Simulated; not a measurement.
# K2TiF6 (P-3m1): H_i (bond centre, by F), q = −1

How does the lattice of K2TiF6 (P-3m1) respond to H_i (bond centre, by F) at charge −1, and which states lie at the filling edge? The model is a cell of 54 host atoms with 1 H put in.

Main program and level: unnamed code; plane-wave PAW DFT, PBEsol; relaxation and single points of a defect supercell at fixed charge in a uniform background.

In doubt: warnings of the run leave room for a lower electronic state, so energies may not be the lowest and differences between runs may mislead.

### Step 1. The structure

The cell holds 55 atoms: 12 K, 6 Ti, 36 F and 1 H. Its edges and angles: a = 9.892 Å, b = 9.892 Å, c = 9.271 Å, α = 90.0°, β = 90.0°, γ = 120.0°. It derives from K2TiF6 (space group P-3m1). Nearest the centre at fractional (0.667, 0.413, 0.443): H55 at 0.00 Å, F15 at 0.93 Å, Ti36 at 0.94 Å, F48 at 2.07 Å, F50 at 2.07 Å, F12 at 2.12 Å, F17 at 2.12 Å, F54 at 2.82 Å. The cell carries charge −1.

Known beforehand: the electronic dielectric constant, (2.35, 2.35, 2.30), and the static one, (9.46, 9.46, 10.69), from a response run on this crystal (DFPT, PBEsol) at that run's own cell.

The cell's shortest repeat is 9.3 Å.

### Step 2. Relaxation, PBEsol

Each atom starts 0.05 Å or so off its site in a random direction: a symmetric start keeps its symmetry, and would miss off-centre moves and Jahn–Teller distortions. Forces are taken at one point at (¼, ¼, ¼). The cell holds 1 electron more than the neutral one, with a uniform background that keeps it neutral on the whole.

A first try with fixed occupations did not converge (80 cycles in all, 53 s). This run has a Fermi–Dirac width of 0.01 eV.

qm1.relax_smeared/input.yaml

```yaml
crystal:
  lattice:
    - [8.56710139, 4.94621829, 0.0]
    - [-8.56710139, 4.94621829, 0.0]
    - [0.0, 0.0, 9.27079575]
  atoms:
    - { symbol: K, position: [0.0, 0.66666667, 0.34990606] }
    - { symbol: K, position: [0.33333333, 0.33333333, 0.34990606] }
    - { symbol: K, position: [0.66666667, 0.0, 0.34990606] }
    - { symbol: K, position: [0.0, 0.33333333, 0.15009394] }
    - { symbol: K, position: [0.33333333, 0.0, 0.15009394] }
    - { symbol: K, position: [0.66666667, 0.66666667, 0.15009394] }
    - { symbol: Ti, position: [0.0, 0.0, 0.0] }
    - { symbol: Ti, position: [0.33333333, 0.66666667, 0.0] }
    - { symbol: Ti, position: [0.66666667, 0.33333333, 0.0] }
    - { symbol: F, position: [0.15707123, 0.0, 0.38727706] }
    - { symbol: F, position: [0.49040457, 0.66666667, 0.38727706] }
    - { symbol: F, position: [0.8237379, 0.33333333, 0.38727706] }
    - { symbol: F, position: [0.0, 0.15707123, 0.38727706] }
    - { symbol: F, position: [0.33333333, 0.8237379, 0.38727706] }
    - { symbol: F, position: [0.66666667, 0.49040457, 0.38727706] }
    - { symbol: F, position: [0.1762621, 0.50959543, 0.38727706] }
    - { symbol: F, position: [0.50959543, 0.1762621, 0.38727706] }
    - { symbol: F, position: [0.84292877, 0.84292877, 0.38727706] }
    - { symbol: F, position: [0.15707123, 0.15707123, 0.11272294] }
    - { symbol: F, position: [0.49040457, 0.8237379, 0.11272294] }
    - { symbol: F, position: [0.8237379, 0.49040457, 0.11272294] }
    - { symbol: F, position: [0.1762621, 0.66666667, 0.11272294] }
    - { symbol: F, position: [0.50959543, 0.33333333, 0.11272294] }
    - { symbol: F, position: [0.84292877, 0.0, 0.11272294] }
    - { symbol: F, position: [0.0, 0.84292877, 0.11272294] }
    - { symbol: F, position: [0.33333333, 0.50959543, 0.11272294] }
    - { symbol: F, position: [0.66666667, 0.1762621, 0.11272294] }
    - { symbol: K, position: [0.0, 0.66666667, 0.84990606] }
    - { symbol: K, position: [0.33333333, 0.33333333, 0.84990606] }
    - { symbol: K, position: [0.66666667, 0.0, 0.84990606] }
    - { symbol: K, position: [0.0, 0.33333333, 0.65009394] }
    - { symbol: K, position: [0.33333333, 0.0, 0.65009394] }
    - { symbol: K, position: [0.66666667, 0.66666667, 0.65009394] }
    - { symbol: Ti, position: [0.0, 0.0, 0.5] }
    - { symbol: Ti, position: [0.33333333, 0.66666667, 0.5] }
    - { symbol: Ti, position: [0.66666667, 0.33333333, 0.5] }
    - { symbol: F, position: [0.15707123, 0.0, 0.88727706] }
    - { symbol: F, position: [0.49040457, 0.66666667, 0.88727706] }
    - { symbol: F, position: [0.8237379, 0.33333333, 0.88727706] }
    - { symbol: F, position: [0.0, 0.15707123, 0.88727706] }
    - { symbol: F, position: [0.33333333, 0.8237379, 0.88727706] }
    - { symbol: F, position: [0.66666667, 0.49040457, 0.88727706] }
    - { symbol: F, position: [0.1762621, 0.50959543, 0.88727706] }
    - { symbol: F, position: [0.50959543, 0.1762621, 0.88727706] }
    - { symbol: F, position: [0.84292877, 0.84292877, 0.88727706] }
    - { symbol: F, position: [0.15707123, 0.15707123, 0.61272294] }
    - { symbol: F, position: [0.49040457, 0.8237379, 0.61272294] }
    - { symbol: F, position: [0.8237379, 0.49040457, 0.61272294] }
    - { symbol: F, position: [0.1762621, 0.66666667, 0.61272294] }
    - { symbol: F, position: [0.50959543, 0.33333333, 0.61272294] }
    - { symbol: F, position: [0.84292877, 0.0, 0.61272294] }
    - { symbol: F, position: [0.0, 0.84292877, 0.61272294] }
    - { symbol: F, position: [0.33333333, 0.50959543, 0.61272294] }
    - { symbol: F, position: [0.66666667, 0.1762621, 0.61272294] }
    - { symbol: H, position: [0.666667, 0.412543, 0.443075] }
  host:
    repeats: [1, 1, 2]
    atoms:
      - { symbol: K, position: [0.0, 0.66666667, 0.69981213] }
      - { symbol: K, position: [0.33333333, 0.33333333, 0.69981213] }
      # ... 25 more atoms of the perfect host
total_charge: -1
basis:
  ecutwfc: 420
  xc_grid: 2
hamiltonian:
  xc: pbesol
kpoints:
  mp_grid: { grid: [1, 1, 1], shift: [0.25, 0.25, 0.25] }
scf:
  occupations: { method: fermi_dirac, width: 0.01 }
  max_iter: 80
output:
  forces: true
  charged_corrections:
    epsilon: [2.35, 2.35, 2.3]
    static_epsilon: [9.46, 9.46, 10.69]
    defect_position: [0.666667, 0.412543, 0.443075]
relax:
  f_tol: 0.02
  max_steps: 80
  random_displacement: { amplitude: 0.05, seed: 5801 }
checkpoint:
  write: "../qm1.relax_smeared.run"
  compress: false
  write_wavefunctions: true
  write_every: 100000
```

On the command line:

```console
dft run input.yaml --threads 4 --pin off --max-ram 7536MiB --backend cpu --events-out ev --progress --plain --runs-dir out
```

Numbers of over 12 decimals in the logs are rounded to 6 here.

Log:

```text
[... repeated set-up lines and file paths are left out, and long positions are rounded to six places ...]
Engine: dft, aarch64-unknown-linux-gnu
Pseudopotentials: kind: paw
Pseudopotential: K, paw, valence charge 9, recommended cutoff 420 eV (normal), K.paw
Pseudopotential: Ti, paw, valence charge 12, recommended cutoff 420 eV (normal), Ti.paw
Pseudopotential: F, paw, valence charge 7, recommended cutoff 420 eV (normal), F.paw
Pseudopotential: H, paw, valence charge 1, recommended cutoff 420 eV (normal), H.paw
Functional definition: PBEsol
  exchange = pbesol_x
  correlation = pbesol_c
Crystal: 55 atoms, lattice volume = 785.695 Å³
Basis set: ecut = 420 eV, 15427 PW (Γ), exchange–correlation on 144×144×128 points (8 copies of the dense FFT grid, shifted against one another)
Bands: 272, of which v1, the nominal top of the filled ones, is band 217 counted from 1 (216 counted from 0)
Symmetry: 1 space group operations
k-points: 1
Non-local potential: K, projectors of the file, l = 0: 3, l = 1: 2, l = 2: 2
Non-local potential: Ti, projectors of the file, l = 0: 3, l = 1: 2, l = 2: 3, l = 3: 1
Non-local potential: F, projectors of the file, l = 0: 2, l = 1: 2, l = 2: 1
Non-local potential: H, projectors of the file, l = 0: 2, l = 1: 1
PAW form: soft (Blöchl's): semilocal exchange-correlation on the pseudo side does not see the compensation charge
PAW frozen core: K, regenerated for the run's functional, and the local potential with it (the file was generated under x = pbe(κ = 0.804, μ = 0.219515), c = pbe(β = 0.066725))
PAW frozen core: Ti, regenerated for the run's functional, and the local potential with it (the file was generated under x = pbe(κ = 0.804, μ = 0.219515), c = pbe(β = 0.066725))
PAW frozen core: F, regenerated for the run's functional, and the local potential with it (the file was generated under x = pbe(κ = 0.804, μ = 0.219515), c = pbe(β = 0.066725))
PAW one-centre angular grid: K, 110 points (default); XC on 64 Gauss nodes
PAW one-centre angular grid: Ti, 590 points (default); XC on 64 Gauss nodes
PAW one-centre angular grid: F, 110 points (default); XC on 64 Gauss nodes
PAW one-centre angular grid: H, 110 points (default); XC on 64 Gauss nodes
Initial density: superposition of atomic densities (neutral atoms scaled as one to the charged cell's electrons: chi_scale 0, normalization atom), corrected by the library's trained network
Initial wavefunctions: pseudopotential atomic-orbital guess
Functional: x = pbesol(κ = 0.804, μ = 0.123457), c = pbesol(β = 0.046)
SCF iter   1: F=—  HF=-61922.402255 eV  |F-HF|=—  |Δ(HF+E_count)|=         —  Δρ=4.13e-2  dr2=2.55e1  ethr=1.77e-3  ⟨swp⟩=6.0  Hψ=1154  notcnv=0  defer=19
preconditioner: auto → LDOS  [metal: Δε(μ)=0.004 eV  Ē_g=14.562 eV  σ=0.010 eV  W_gap=0.09  n_scr=198 (ndim 8)  ℏωp=25.1 eV  f_vac=0.077  D(μ)=114.32/eV (n_scr^D=1754)  β→1.0]
SCF iter   2: F=—  HF=-61922.370614 eV  |F-HF|=—  |Δ(HF+E_count)|=   3.16e-2  Δρ=3.02e-2  dr2=1.02e1  ethr=1.77e-3  ⟨swp⟩=3.0  Hψ=513  notcnv=0  defer=37
SCF iter   3: F=—  HF=-61921.893218 eV  |F-HF|=—  |Δ(HF+E_count)|=   4.77e-1  Δρ=3.07e-2  dr2=9.53e0  ethr=1.77e-3  ⟨swp⟩=2.0  Hψ=362  notcnv=0  defer=37
SCF iter   4: F=—  HF=-61921.686101 eV  |F-HF|=—  |Δ(HF+E_count)|=   2.07e-1  Δρ=2.75e-2  dr2=8.11e0  ethr=1.77e-3  ⟨swp⟩=2.0  Hψ=330  notcnv=0  defer=37
SCF iter   5: F=—  HF=-61921.520296 eV  |F-HF|=—  |Δ(HF+E_count)|=   1.66e-1  Δρ=1.74e-2  dr2=4.64e0  ethr=1.77e-3  ⟨swp⟩=2.0  Hψ=236  notcnv=0  defer=37
SCF iter   6: F=—  HF=-61921.504283 eV  |F-HF|=—  |Δ(HF+E_count)|=   1.60e-2  Δρ=1.39e-2  dr2=2.24e0  ethr=1.07e-3  ⟨swp⟩=1.0  Hψ=235  notcnv=0  defer=37
SCF iter   7: F=—  HF=-61921.573492 eV  |F-HF|=—  |Δ(HF+E_count)|=   6.92e-2  Δρ=3.02e-2  dr2=1.42e1  ethr=5.17e-4  ⟨swp⟩=2.0  Hψ=236  notcnv=0  defer=37  recentre
SCF iter   8: F=—  HF=-61921.517043 eV  |F-HF|=—  |Δ(HF+E_count)|=   5.64e-2  Δρ=2.10e-2  dr2=7.83e0  ethr=5.17e-4  ⟨swp⟩=2.0  Hψ=320  notcnv=0  defer=30
SCF iter   9: F=—  HF=-61921.478618 eV  |F-HF|=—  |Δ(HF+E_count)|=   3.84e-2  Δρ=1.15e-2  dr2=1.44e0  ethr=5.17e-4  ⟨swp⟩=1.0  Hψ=242  notcnv=0  defer=30
SCF iter  10: F=—  HF=-61921.451063 eV  |F-HF|=—  |Δ(HF+E_count)|=   2.76e-2  Δρ=4.85e-3  dr2=3.51e-1  ethr=3.33e-4  ⟨swp⟩=2.0  Hψ=243  notcnv=0  defer=30
SCF iter  11: F=—  HF=-61921.460995 eV  |F-HF|=—  |Δ(HF+E_count)|=   9.93e-3  Δρ=1.17e-2  dr2=2.47e0  ethr=8.09e-5  ⟨swp⟩=3.0  Hψ=246  notcnv=0  defer=30  recentre
SCF iter  12: F=—  HF=-61921.450329 eV  |F-HF|=—  |Δ(HF+E_count)|=   1.07e-2  Δρ=5.88e-3  dr2=2.84e-1  ethr=8.09e-5  ⟨swp⟩=3.0  Hψ=262  notcnv=0  defer=30
SCF iter  13: F=—  HF=-61921.446070 eV  |F-HF|=—  |Δ(HF+E_count)|=   4.26e-3  Δρ=3.59e-3  dr2=2.10e-1  ethr=6.53e-5  ⟨swp⟩=2.0  Hψ=243  notcnv=0  defer=30
SCF iter  14: F=—  HF=-61921.445102 eV  |F-HF|=—  |Δ(HF+E_count)|=   9.68e-4  Δρ=2.75e-3  dr2=8.84e-2  ethr=4.85e-5  ⟨swp⟩=1.0  Hψ=242  notcnv=0  defer=30
SCF iter  15: F=—  HF=-61921.444314 eV  |F-HF|=—  |Δ(HF+E_count)|=   7.88e-4  Δρ=3.03e-3  dr2=1.25e-1  ethr=2.04e-5  ⟨swp⟩=2.0  Hψ=243  notcnv=0  defer=30
SCF iter  16: F=—  HF=-61921.442826 eV  |F-HF|=—  |Δ(HF+E_count)|=   1.49e-3  Δρ=1.59e-3  dr2=3.38e-2  ethr=2.04e-5  ⟨swp⟩=2.0  Hψ=243  notcnv=0  defer=30
SCF iter  17: F=—  HF=-61921.442299 eV  |F-HF|=—  |Δ(HF+E_count)|=   5.27e-4  Δρ=1.82e-3  dr2=2.86e-2  ethr=7.79e-6  ⟨swp⟩=3.0  Hψ=251  notcnv=0  defer=30
SCF iter  18: F=—  HF=-61921.440901 eV  |F-HF|=—  |Δ(HF+E_count)|=   1.40e-3  Δρ=8.85e-4  dr2=1.13e-2  ethr=6.59e-6  ⟨swp⟩=2.0  Hψ=323  notcnv=0  defer=34
SCF iter  19: F=—  HF=-61921.440708 eV  |F-HF|=—  |Δ(HF+E_count)|=   1.94e-4  Δρ=6.88e-4  dr2=5.61e-3  ethr=2.61e-6  ⟨swp⟩=1.0  Hψ=237  notcnv=0  defer=34
SCF iter  20: F=—  HF=-61921.440669 eV  |F-HF|=—  |Δ(HF+E_count)|=   3.84e-5  Δρ=8.14e-4  dr2=4.94e-3  ethr=1.29e-6  ⟨swp⟩=1.0  Hψ=237  notcnv=0  defer=34
SCF iter  21: F=—  HF=-61921.440470 eV  |F-HF|=—  |Δ(HF+E_count)|=   1.99e-4  Δρ=5.19e-4  dr2=2.81e-3  ethr=1.14e-6  ⟨swp⟩=1.0  Hψ=237  notcnv=0  defer=34
SCF iter  22: F=—  HF=-61921.440274 eV  |F-HF|=—  |Δ(HF+E_count)|=   1.96e-4  Δρ=4.32e-4  dr2=1.62e-3  ethr=6.47e-7  ⟨swp⟩=1.0  Hψ=237  notcnv=0  defer=34
SCF iter  23: F=—  HF=-61921.440206 eV  |F-HF|=—  |Δ(HF+E_count)|=   6.87e-5  Δρ=3.44e-4  dr2=1.00e-3  ethr=3.73e-7  ⟨swp⟩=1.0  Hψ=237  notcnv=0  defer=34
SCF iter  24: F=—  HF=-61921.440185 eV  |F-HF|=—  |Δ(HF+E_count)|=   2.02e-5  Δρ=2.86e-4  dr2=6.98e-4  ethr=2.31e-7  ⟨swp⟩=1.0  Hψ=237  notcnv=0  defer=34
SCF iter  25: F=—  HF=-61921.440160 eV  |F-HF|=—  |Δ(HF+E_count)|=   2.54e-5  Δρ=2.71e-4  dr2=6.00e-4  ethr=1.61e-7  ⟨swp⟩=1.0  Hψ=237  notcnv=0  defer=34
[...]
relax step  15: F+E_penalty+E_count = -61935.06435510 eV  Δ(F+E_penalty+E_count) = -3.086e-2 eV  max|allowed force component| = 8.508e-2 eV/Å  Δτ_max = 0.0891 Å  (20 SCF iters, dr2 threshold 7.27e-5 eV, accepted)
relax step  16: F+E_penalty+E_count = -61935.06948787 eV  Δ(F+E_penalty+E_count) = -5.133e-3 eV  max|allowed force component| = 3.606e-2 eV/Å  Δτ_max = 0.0423 Å  (37 SCF iters, dr2 threshold 4.52e-7 eV, accepted)
SCF iter   1: F=—  HF=-61935.073197 eV  |F-HF|=—  |Δ(HF+E_count)|=         —  Δρ=4.79e-3  dr2=3.90e-1  ethr=1.51e-3  ⟨swp⟩=4.0  Hψ=538  notcnv=0
SCF iter   2: F=—  HF=-61935.076551 eV  |F-HF|=—  |Δ(HF+E_count)|=   3.35e-3  Δρ=5.54e-3  dr2=2.07e-1  ethr=8.99e-5  ⟨swp⟩=2.0  Hψ=315  notcnv=0  defer=30
SCF iter   3: F=—  HF=-61935.071800 eV  |F-HF|=—  |Δ(HF+E_count)|=   4.75e-3  Δρ=3.18e-3  dr2=1.22e-1  ethr=4.77e-5  ⟨swp⟩=2.0  Hψ=241  notcnv=0  defer=32
SCF iter   4: F=—  HF=-61935.073189 eV  |F-HF|=—  |Δ(HF+E_count)|=   1.39e-3  Δρ=5.03e-3  dr2=3.11e-1  ethr=2.81e-5  ⟨swp⟩=2.0  Hψ=242  notcnv=0  defer=32  recentre
SCF iter   5: F=—  HF=-61935.071229 eV  |F-HF|=—  |Δ(HF+E_count)|=   1.96e-3  Δρ=2.58e-3  dr2=5.85e-2  ethr=2.81e-5  ⟨swp⟩=1.0  Hψ=240  notcnv=0  defer=32
SCF iter   6: F=—  HF=-61935.070433 eV  |F-HF|=—  |Δ(HF+E_count)|=   7.96e-4  Δρ=1.21e-3  dr2=2.27e-2  ethr=1.35e-5  ⟨swp⟩=1.0  Hψ=240  notcnv=0  defer=32
SCF iter   7: F=—  HF=-61935.070447 eV  |F-HF|=—  |Δ(HF+E_count)|=   1.36e-5  Δρ=7.34e-4  dr2=8.53e-3  ethr=5.23e-6  ⟨swp⟩=2.0  Hψ=250  notcnv=0  defer=32
[...]
SCF iter  18: F=—  HF=-61935.070359 eV  |F-HF|=—  |Δ(HF+E_count)|=   9.21e-8  Δρ=2.87e-5  dr2=9.86e-6  ethr=1.95e-9  ⟨swp⟩=2.0  Hψ=241  notcnv=0  defer=32
SCF iter  19: F=—  HF=-61935.070359 eV  |F-HF|=—  |Δ(HF+E_count)|=   7.59e-8  Δρ=2.76e-5  dr2=1.01e-5  ethr=1.95e-9  ⟨swp⟩=1.0  Hψ=240  notcnv=0  defer=32
SCF iter  20: F=—  HF=-61935.070359 eV  |F-HF|=—  |Δ(HF+E_count)|=   8.27e-8  Δρ=2.45e-5  dr2=8.21e-6  ethr=1.95e-9  ⟨swp⟩=2.0  Hψ=262  notcnv=0  defer=32
SCF iter  21: F=—  HF=-61935.070359 eV  |F-HF|=—  |Δ(HF+E_count)|=   1.98e-7  Δρ=1.36e-5  dr2=1.81e-6  ethr=1.89e-9  ⟨swp⟩=1.0  Hψ=240  notcnv=0  defer=32
SCF iter  22: F=—  HF=-61935.070359 eV  |F-HF|=—  |Δ(HF+E_count)|=   1.03e-7  Δρ=1.07e-5  dr2=1.12e-6  ethr=4.17e-10  ⟨swp⟩=2.0  Hψ=313  notcnv=0  defer=32
SCF iter  23: F=—  HF=-61935.070359 eV  |F-HF|=—  |Δ(HF+E_count)|=   3.30e-8  Δρ=9.00e-6  dr2=8.66e-7  ethr=2.58e-10  ⟨swp⟩=1.0  Hψ=240  notcnv=0  defer=32
SCF iter  24: F=—  HF=-61935.070359 eV  |F-HF|=—  |Δ(HF+E_count)|=   4.86e-9  Δρ=7.13e-6  dr2=5.94e-7  ethr=2.00e-10  ⟨swp⟩=2.0  Hψ=248  notcnv=0  defer=32
SCF iter  25: F=—  HF=-61935.070359 eV  |F-HF|=—  |Δ(HF+E_count)|=   1.21e-8  Δρ=6.90e-6  dr2=4.91e-7  ethr=1.37e-10  ⟨swp⟩=1.0  Hψ=240  notcnv=0  defer=32
SCF iter  26: F=—  HF=-61935.070358 eV  |F-HF|=—  |Δ(HF+E_count)|=   2.94e-8  Δρ=5.39e-6  dr2=3.23e-7  ethr=1.13e-10  ⟨swp⟩=2.0  Hψ=243  notcnv=0  defer=32
SCF iter  27: F=—  HF=-61935.070358 eV  |F-HF|=—  |Δ(HF+E_count)|=   1.63e-8  Δρ=4.71e-6  dr2=2.62e-7  ethr=7.44e-11  ⟨swp⟩=2.0  Hψ=247  notcnv=0  defer=32
SCF iter  28: F=—  HF=-61935.070358 eV  |F-HF|=—  |Δ(HF+E_count)|=   1.36e-8  Δρ=4.50e-6  dr2=2.02e-7  ethr=6.04e-11  ⟨swp⟩=2.0  Hψ=339  notcnv=0  defer=32
SCF iter  29: F=—  HF=-61935.070358 eV  |F-HF|=—  |Δ(HF+E_count)|=   3.94e-9  Δρ=3.10e-6  dr2=1.11e-7  ethr=4.65e-11  ⟨swp⟩=1.0  Hψ=240  notcnv=0  defer=32
SCF iter  30: F=—  HF=-61935.070358 eV  |F-HF|=—  |Δ(HF+E_count)|=   1.86e-9  Δρ=2.93e-6  dr2=1.00e-7  ethr=2.30e-11  ⟨swp⟩=3.0  Hψ=600  notcnv=0
SCF iter  31: F=-61935.070358 eV  HF=-61935.070358 eV  |F-HF|=6.31e-8  |Δ(HF+E_count)|=   2.47e-9  Δρ=2.62e-6  dr2=6.89e-8  ethr=2.30e-11  ⟨swp⟩=3.0  Hψ=498  notcnv=0
SCF 17 converged in 31 iterations: F = -61935.070358 eV  dr2 = 6.89e-8
relax step  17: F+E_penalty+E_count = -61935.07035839 eV  Δ(F+E_penalty+E_count) = -8.705e-4 eV  max|allowed force component| = 7.986e-3 eV/Å  Δτ_max = 0.0157 Å  (31 SCF iters, accepted)
NSCF: frozen V_eff on 1 k-points
the band table was solved once a step of the walk had ended and its energy, with any forces and stress, was formed, with the checks that follow a solve (1008 applications of the Hamiltonian). They found nothing against the state; [...]
SCF converged after 31 iterations
Free energy (F): -61935.070358 eV
Harris-Foulkes:  -61935.070358 eV  (|F-HF|=6.31e-8)
Internal energy: -61935.017376 eV  (E = F + TS)
E sigma→0 (E₀):  -61935.043867 eV
Entropy (-TS):   -0.052982 eV (-0.963 meV/atom)
Fermi energy:    7.122035 eV
--- Per-component energies (eV) ---
  E_band       = -3950.891325
  E_kinetic    = 12124.535424
  E_local      = -36112.895744  (includes V_loc(G=0)·N_el)
  E_nonlocal   = 2847.696356
  E_hartree    = 13642.560732
  E_xc         = -5038.048738
  E_vxc        = -6376.617248  (∫ρ·V_xc dr)
  E_paw        = -22232.300110  (= ΣΔE_a)
  E_vpaw       = -3718.793673  (= ΣTr[D̂ρ^β])
  E_aug_tail   = 0.072370  (compensation charges beyond the density's cutoff)
  E_ewald      = -27170.296527
  E_core_change = 3.658863  (= ΣΔE_core)
  E_smearing   = -0.052982  (= −TS)
  E_closure    = -0.000000  (closes the sum)
  E_deformation_potential = -13.251646  (in the stress; not in F)
  Σ components = -61935.070358   (vs F -61935.070358, Δ=0.00e0)
--- Forces (eV/Å), atoms counted from 1 ---
  atom   1  K      0.00023224     0.00152187    -0.00022431
  atom   2  K     -0.00146993     0.00037170     0.00058393
  [... 9 atoms left out ...]
  atom  12  F      0.00069309    -0.00065943     0.00032045
  [... 2 atoms left out ...]
  atom  15  F      0.00455663    -0.00398316     0.00244729
  [... 1 atom left out ...]
  atom  17  F      0.00074840    -0.00099221    -0.00144639
  [... 18 atoms left out ...]
  atom  36  Ti    -0.00798566     0.00585064    -0.00672996
  [... 11 atoms left out ...]
  atom  48  F      0.00183658     0.00003417    -0.00001331
  [... 1 atom left out ...]
  atom  50  F     -0.00236275    -0.00129469     0.00153053
  [... 3 atoms left out ...]
  atom  54  F      0.00459931    -0.00216143     0.00190338
  atom  55  H     -0.00244918     0.00436938    -0.00068089
  max |Σ_I F_I| component: 4.94e-5 eV/Å
--- Charged-cell corrections in eV (Makov–Payne, q = -1.000 e, ε = [9.460, 9.460, 10.690]) ---
  F (periodic)     = -61935.070358  (uncorrected; the corrections below are reported, never added to it)
  E_corr1          = +0.226330  (monopole, q²α_M/2ε̄L, of the cell on which ε is isotropic)
  F Makov-Payne    = -61934.844028  (F + E_corr1; no measured alignment; for a localised charge, not one spread in a band: unchecked)
  no potential alignment in this run, which stands beside a crystal: run the host's input off dft write-host-input, and read the two finished runs by dft place-levels (neither reads a slab, a wire or a sheet, whose cell leaves a vacuum)
--- Band table (eV) ---
  k-point 0: bands = ["-52.5127", "-52.5117", "-52.5078", "-52.5069", [... 264 left out ...] "13.0582", "13.1048", "13.1497", "13.1823"]
--- Relaxed structure (17 steps of the walk, 17 accepted, 0 SCFs on fresh bases) ---
  F+E_penalty+E_count = -61935.07035839 eV   max|allowed force component| = 7.986e-3 eV/Å
  atoms:
    - { symbol: K, position: [0.021247, 0.681174, 0.368840] }
    - { symbol: K, position: [0.327835, 0.328965, 0.352991] }
    [... 9 atoms left out ...]
    - { symbol: F, position: [0.826686, 0.323483, 0.394176] }
    [... 2 atoms left out ...]
    - { symbol: F, position: [0.676241, 0.480274, 0.358279] }
    [... 1 atom left out ...]
    - { symbol: F, position: [0.510777, 0.163257, 0.400835] }
    [... 18 atoms left out ...]
    - { symbol: Ti, position: [0.670479, 0.323309, 0.512147] }
    [... 11 atoms left out ...]
    - { symbol: F, position: [0.828579, 0.500701, 0.608052] }
    [... 1 atom left out ...]
    - { symbol: F, position: [0.516474, 0.350921, 0.603534] }
    [... 3 atoms left out ...]
    - { symbol: F, position: [0.675564, 0.177981, 0.634914] }
    - { symbol: H, position: [0.733005, 0.470619, 0.254554] }
```

It took 8.4 min on 4 threads of Arm Neoverse V1, shared host; peak memory 1.8 GiB.

(Part 1 of 2 ends here.)

[Logs are printed without paths, hosts, clocks, repeated set-up lines and the standing remarks that a program may print on its own settings, such as how far it seeks lower states.]

[Hosts, paths, dates, database ids (printed as entryN), source tags and the programs' standing remarks are cut or masked in the printed files.]

[A defect's name tells the site on which it was built; relaxed atoms can leave that site.]

[For some hosts the program warned that the k-mesh of the response run may be too coarse for force constants and the static dielectric constant; such warnings are not shown here.]
